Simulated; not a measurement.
# Calculated records

```
! title: Bilayer BN: surface electronic structure
! method: DFT, PBEsol, plane-wave PAW, default files, scalar-relativistic
! program: unnamed code
! settings of one run: cutoff 420 eV, 12×12×1 k-mesh, Fermi-Dirac occupations, smearing width 0.02 eV, photon energies (21.2, 60, 400, 1486.7, 9251.7) eV, gaussian fwhm 0.15 eV, lorentzian fwhm at zero 0.2 eV, sample temperature 300 K, light linear, analyser angle 10 deg from the beam (unpolarised) or the polarisation (linear), emission gaussian fwhm 0.5 eV, DOS method Gaussian, spectral half width 0.15 eV, supercell matrix ([1, 0, 0], [0, 1, 0], [0, 0, 1]), primitive lattice ([2.49824, 0.0, 0.0], [-1.24912, 2.163539, 0.0], [0.0, 0.0, 18.31785]) Å, paw, PAW set soft 2
! cost: 7 runs, 58 s in all on 4 threads of Intel Xeon at 2.50GHz (Skylake/Cascade Lake), shared host (the runs of this entry)
! notes: The program’s warnings: xc potential rough in thin density. The affinity uses the Kohn–Sham gap, which is too small, so the true affinity is lower and the true ionisation potential usually higher.
! ionisation potential: 5.91 eV
! electron affinity (Kohn–Sham): 1.53 eV
CELL_PARAMETERS angstrom
2.49824 0.00000 0.00000
-1.24912 2.16354 0.00000
0.00000 0.00000 18.31785
ATOMIC_POSITIONS crystal
N 0.33333 0.66667 0.58950
B 0.66667 0.33333 0.58929
N 0.66667 0.33333 0.41050
B 0.33333 0.66667 0.41071
```

[Logs are printed without paths, hosts, clocks, repeated set-up lines and the standing remarks that a program may print on its own settings, such as how far it seeks lower states.]

[Hosts, paths, dates, database ids (printed as entryN), source tags and the programs' standing remarks are cut or masked in the printed files.]

[Maps of the electrostatic potential energy from the program leave out the sawtooth potential of an applied field or a dipole correction, so their vacuum need not be flat; work functions include it.]
